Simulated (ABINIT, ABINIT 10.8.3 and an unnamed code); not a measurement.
## CsSnI3 (Pm-3m): Bethe-Salpeter spectra with ABINIT

Wanted: excitons and ε₂ of CsSnI3 (Pm-3m), with cost.

Calculated with ABINIT 10.8.3 and the unnamed code; PBE and many-body steps on it, plane waves.

Most raw output is cut from this account.

## 1. Set-up

It takes space group Pm-3m (No. 221, cubic). Conventional cell: a = 6.286 Å, b = 6.286 Å, c = 6.286 Å, α = 90.00°, β = 90.00°, γ = 90.00°. Cs has 12 I at 4.45 Å nearest. Nearest to Sn lie 6 I at 3.14 Å. Nearest to I lie 2 Sn at 3.14 Å and 4 Cs at 4.45 Å. Farther neighbours and most contacts between anions are not listed.

The cell and positions are those that the Materials Project relaxed with its own functionals (PBE, PBE+U or r2SCAN), kept fixed. Spin-orbit coupling is left out unless a step names it.

## 2. Empty states on the mesh, 2×2×2 mesh, 302 bands

This step: ABINIT 10.8.3; DFT, PBE, plane waves, norm-conserving pseudopotentials.

The sums over transitions need many empty states on a uniform mesh; this step solves for them.

Input file run.abi:

```
acell 3*1.0 Angstrom
rprim 
  6.286228000000 0.000000000000 0.000000000000
  0.000000000000 6.286228000000 0.000000000000
  0.000000000000 0.000000000000 6.286228000000
ntypat 3
znucl 55 50 53
natom 5
typat 1 2 3 3 3
xred 
  0.500000000000 0.500000000000 0.500000000000
  0.000000000000 0.000000000000 0.000000000000
  0.500000000000 0.000000000000 0.000000000000
  0.000000000000 0.000000000000 0.500000000000
  0.000000000000 0.500000000000 0.000000000000
pp_dirpath "pseudos"
pseudos "Cs.upf, Sn.upf, I.upf"
ecut 38
ngkpt 2 2 2
nshiftk 1
shiftk 0 0 0
kptopt 1
chksymbreak 0
iscf -2
irdden 1
istwfk *1
nband 302
nbdbuf 26
tolwfr 1e-09
nstep 60
prtvol 0
indata_prefix "in"
outdata_prefix "out"
tmpdata_prefix "tmp"
```

Command:

```bash
$ OMP_NUM_THREADS=1 mpirun -n 8 abinit run.abi > log
```

Numbers from this step:

* gap: 0.4814 eV
* k of the valence top: 0.5, 0.5, 0.5
* k of the conduction bottom: 0.5, 0.5, 0.5
* least direct gap: 0.4814 eV
* k points computed: 4
* lowest point of the top converged band, above the valence top: 46.66 eV

On this mesh the gap is 0.481 eV.

The density comes from a self-consistent run that is not shown.

## 3. Screening, 2×2×2 mesh, 276 bands, screening to 119.7 eV

The RPA dielectric matrix is built and inverted for each q.

This step: RPA screening on PBE, plane waves, norm-conserving pseudopotentials.

run.abi: that of step 2 with these lines changed.

```diff
@@ -23,10 +23,11 @@
 chksymbreak 0
-iscf -2
-irdden 1
 istwfk *1
-nband 302
-nbdbuf 26
-tolwfr 1e-09
-nstep 60
-prtvol 0
+occopt 1
+irdwfk 1
+optdriver 3
+nband 276
+ecuteps 4.4
+inclvkb 2
+awtr 1
+symchi 1
 indata_prefix "in"
```

This step gave:

```
ε∞ with local fields, on this mesh, along the program's q direction : 108.2
the same without local fields                                       : 133.7
plasma frequency                                                    : 24.26 eV
plane waves in the screening matrix                                 : 739
```

Local fields lower ε∞ by 19 %. The value itself is an artefact of the mesh, where one narrow direct gap carries too much weight.

## 4. Self-energy, 2×2×2 mesh, 276 bands, screening to 119.7 eV

The self-energy is evaluated for the states that the input lists, and the levels follow from it, in one-shot runs by the linearised quasiparticle equation.

This step: G0W0 on PBE, plane waves, norm-conserving pseudopotentials.

run.abi: that of step 3 with these lines changed.

```diff
@@ -26,8 +26,17 @@
 irdwfk 1
-optdriver 3
+optdriver 4
 nband 276
+gwcalctyp 0
+ecutsigx 38
+symsigma 1
+nkptgw 2
+kptgw 
+  0.5000000000 0.5000000000 0.5000000000
+  0.0000000000 0.0000000000 0.0000000000
+bdgw 
+  50 56
+  51 56
 ecuteps 4.4
-inclvkb 2
-awtr 1
-symchi 1
+irdscr 1
+ppmodel 1
 indata_prefix "in"
```

This step gave:

```yaml
g0w0_gap_on_the_points_computed: 0.9320 eV
starting_gap_on_the_mesh: 0.4814 eV
k_of_the_valence_top: 0.5, 0.5, 0.5
k_of_the_conduction_bottom: 0.5, 0.5, 0.5
least_direct_g0w0_gap_on_the_computed_points: 0.9320 eV
```

The gap on the mesh goes from 0.48 eV to 0.93 eV, a correction of +0.45 eV.

The gap opens by 0.451 eV; the next steps shift the empty bands rigidly by 0.451 eV.

## 5. Excitons

Light makes an electron and a hole together. The Bethe-Salpeter equation adds their screened attraction and their exchange, in a window of bands around the gap.

This step: Bethe-Salpeter equation on PBE with a scissors shift, plane waves, norm-conserving pseudopotentials.

run.abi: that of step 4 with these lines changed.

```diff
@@ -26,17 +26,17 @@
 irdwfk 1
-optdriver 4
-nband 276
-gwcalctyp 0
-ecutsigx 38
-symsigma 1
-nkptgw 2
-kptgw 
-  0.5000000000 0.5000000000 0.5000000000
-  0.0000000000 0.0000000000 0.0000000000
-bdgw 
-  50 56
-  51 56
-ecuteps 4.4
+optdriver 99
+bs_calctype 1
+mbpt_sciss 0.451 eV
+bs_loband 45
+nband 64
+bs_exchange_term 1
+bs_coulomb_term 11
+bs_coupling 0
+bs_algorithm 1
+bs_freq_mesh 0 7 0.05 eV
+zcut 0.15 eV
+ecuteps 4
+ecutwfn 19
+inclvkb 2
 irdscr 1
-ppmodel 1
 indata_prefix "in"
```

This step gave:

| Quantity | Value |
| --- | --- |
| direct gap of the transition levels | 0.9320 eV |
| transitions in the window | 792 |
| first strong exciton (over a fiftieth of the strongest listed) | 0.8374 eV |
| lowest state | 0.8374 eV |
| binding of the lowest state below the direct gap | 0.09459 eV |
| Coulomb term of one mesh cell | 0.03006 eV |

The lowest state lies at 0.837 eV, 0.095 eV under the direct gap.

Lines within 3 meV are set at the lowest of them, and the highest group, which the list may cut short, is left out. Lines of the exciton spectrum (strongest = 100):

```csv
position (eV),lines merged,"oscillator strength, relative"
0.837,3,100
1.903,3,11
2.060,3,0.0
2.342,3,0.0
2.349,3,2.3
```

The ε₂ has structure finer than the step of the table below, so its rows give means over 0.25 eV, whole bins alone (the curve runs from 0 to 6.95 eV). Peaks (eV: height): BSE 0.850: 234; no electron-hole interaction 0.950: 185, 2.050: 51.5; Kohn-Sham, no shift 0.500: 181, 1.600: 51.0.

Mean over the three Cartesian directions of q; broadening 0.15 eV; transition window only. Limits: finite bands, cutoff and mesh; no spin-orbit coupling; coarse k mesh. Table of ε₂ by photon energy; means over each step:

```csv
photon energy (eV),BSE,no electron-hole interaction,"Kohn-Sham, no shift"
0.25,10.8,6.12,56.3
0.50,40.9,20.1,149
0.75,167,84.7,49.6
1.00,120,141,16.4
1.25,30.4,39.3,13.7
1.50,14.8,15.8,34.4
1.75,20.3,16.0,32.4
2.00,22.9,40.4,12.7
2.25,11.2,26.6,8.90
2.50,7.78,11.8,16.6
2.75,9.40,9.56,25.3
3.00,11.9,20.0,13.5
3.25,4.44,23.4,13.3
3.50,3.24,13.4,5.35
3.75,2.66,12.0,2.49
4.00,1.50,4.57,2.13
4.25,1.06,2.37,2.76
4.50,1.37,2.31,1.72
4.75,2.51,2.78,1.13
5.00,1.55,1.58,0.934
5.25,1.06,1.12,1.42
5.50,1.03,1.01,2.52
5.75,2.19,1.67,3.80
6.00,3.71,2.76,3.87
6.25,4.25,3.91,4.20
6.50,3.25,4.16,3.75
6.75,3.17,3.88,5.18
```

## 6. Triplet (no exchange term)

run.abi: that of step 5 with these lines changed.

```diff
@@ -30,4 +30,4 @@
 bs_loband 45
-nband 64
-bs_exchange_term 1
+nband 57
+bs_exchange_term 0
 bs_coulomb_term 11
@@ -35,3 +35,3 @@
 bs_algorithm 1
-bs_freq_mesh 0 7 0.05 eV
+bs_freq_mesh 0 5 0.05 eV
 zcut 0.15 eV
```

The lowest triplet lies at 0.700 eV; without spin-orbit coupling triplets are dark, so no spectrum is read.

## 7. Beyond Tamm-Dancoff

run.abi: that of step 6 with these lines changed.

```diff
@@ -31,5 +31,5 @@
 nband 57
-bs_exchange_term 0
+bs_exchange_term 1
 bs_coulomb_term 11
-bs_coupling 0
+bs_coupling 1
 bs_algorithm 1
```

This step gave:

```yaml
direct_gap_of_the_transition_levels: 0.9320 eV
transitions_in_the_window: 288
lowest_state: 0.83 eV
binding_of_the_lowest_state_below_the_direct_gap: 0.1020 eV
coulomb_term_of_one_mesh_cell: 0.03006 eV
```

The lowest state lies at 0.830 eV, 0.102 eV under the direct gap.

## 8. Dielectric constant by perturbation theory

This step: unnamed code; DFT, PBE, linear response to an electric field, plane waves, PAW.

The response to a uniform field gives ε∞, a yardstick for the screening that GW builds on its mesh.

Input file input.yaml:

```yaml
crystal:
  lattice:
    - [6.286228, 0.0, 0.0]
    - [0.0, 6.286228, 0.0]
    - [0.0, 0.0, 6.286228]
  atoms:
    - { symbol: Cs, position: [0.5, 0.5, 0.5] }
    - { symbol: Sn, position: [0.0, 0.0, 0.0] }
    - { symbol: I, position: [0.5, 0.0, 0.0] }
    - { symbol: I, position: [0.0, 0.0, 0.5] }
    - { symbol: I, position: [0.0, 0.5, 0.0] }
kpoints:
  mp_grid: { grid: [4, 4, 4] }
hamiltonian:
  xc: pbe
scf:
  occupations: { method: fixed }
dielectric: {}
```

Command:

```bash
$ dft run input.yaml --threads 8 --pin off --max-ram 18432MiB --backend cpu --events-out ev --progress --plain --runs-dir out
```

Elapsed: 44 s, on 8 threads; peak memory 1.4 GiB.

The field response gives a mean ε∞ of 8.23, which the model screening below takes as its input.

## 9. Model screening

This step: ABINIT 10.8.3; Bethe-Salpeter equation on PBE with a scissors shift, plane waves, norm-conserving pseudopotentials.

run.abi: that of step 7 with these lines changed.

```diff
@@ -30,8 +30,8 @@
 bs_loband 45
-nband 57
+nband 64
 bs_exchange_term 1
-bs_coulomb_term 11
-bs_coupling 1
-bs_algorithm 1
-bs_freq_mesh 0 5 0.05 eV
+bs_coulomb_term 21
+bs_coupling 0
+bs_algorithm 2
+bs_freq_mesh 0 7 0.05 eV
 zcut 0.15 eV
@@ -40,3 +40,6 @@
 inclvkb 2
-irdscr 1
+mdf_epsinf 8.23
+irdden 1
+bs_haydock_niter 300
+bs_haydock_tol -0.02 0
 indata_prefix "in"
```

Command:

```bash
$ OMP_NUM_THREADS=1 mpirun -n 8 abinit run.abi > log
```

Numbers from this step:

```yaml
direct_gap_of_the_transition_levels: 0.9320 eV
transitions_in_the_window: 792
coulomb_term_of_one_mesh_cell: 0.3951 eV
```

## 10. The runs together

```csv
run,mesh,transitions,broadening (eV),direct gap (eV),lowest state (eV),binding (eV),mesh cell's term (eV),tallest peak (eV),height
excitons,2×2×2,792,0.15,0.932,0.837,0.095,0.030,0.85,234
triplet (no exchange term),2×2×2,288,0.15,0.932,0.700,0.232,0.030,-,-
beyond Tamm-Dancoff,2×2×2,288,0.15,0.932,0.830,0.102,0.030,0.85,205
model screening,2×2×2,792,0.15,0.932,-,-,0.395,0.60,205
```

## 11. Outcome

* excitons: lowest state 0.837 eV
* triplet (no exchange term): lowest state 0.700 eV
* beyond Tamm-Dancoff: lowest state 0.830 eV
* model screening: tallest peak 0.6 eV

**Reading.** On the 2×2×2 mesh the lowest exciton lies at 0.837 eV, 0.095 eV below the direct gap; one cell of the mesh carries a screened Coulomb term of 0.03 eV, so this binding is not shown settled. Triplet (no exchange term), against «excitons (2×2×2)»: the lowest state moves by −0.138 eV (keys changed: nband, bs_exchange_term and bs_freq_mesh). Triplets are dark. Beyond Tamm-Dancoff, against «excitons (2×2×2)»: the lowest state moves by −0.007 eV (keys changed: nband, bs_coupling and bs_freq_mesh). Model screening, against «excitons (2×2×2)»: the tallest peak goes from 0.85 eV to 0.60 eV (keys changed: bs_coulomb_term, bs_algorithm, irdscr, mdf_epsinf, irdden, bs_haydock_niter and bs_haydock_tol). For «beyond Tamm-Dancoff» the program prints the energy to 0.01 eV alone, so further digits and smaller shifts mean nothing. A rigid shift treats all transitions alike. In the G0W0 table the openings from the upper filled bands to the empty bands at the same k run from +0.45 to +0.86 eV (median +0.62), where the shift is +0.45 eV, so peaks stand off by such differences. Lines within a few meV of each other can be one level split by numerical noise, or distinct levels. Screening is static and electronic alone, and only transitions inside the band window count. The 2×2×2 mesh is coarse for this cell, which bears on the long-range parts of exchange and screening. The many-body steps are scalar-relativistic: spin-orbit coupling is not in them.

[Paths, hosts, dates, memory and timing lines, banners, echoed tables and standing remarks are left out of the program output.]

[Logs are printed without paths, hosts, clocks, repeated set-up lines and the standing remarks that a program may print on its own settings, such as how far it seeks lower states.]

[Runs of the session that timed out or met a known fault of the program may be left out.]

[Hosts, paths, dates, database ids (printed as entryN), source tags and the programs' standing remarks are cut or masked in the printed files.]

[G0W0 gaps are taken among the corrected bands and points alone; a level outside them can change the order at an edge.]

[Where the unnamed code stands beside ABINIT at settings called matched, ABINIT's density can come from a denser mesh and the files from another edition; pairs whose starting gaps differed by over 0.03 eV were left out, so agreement reads better than it is.]
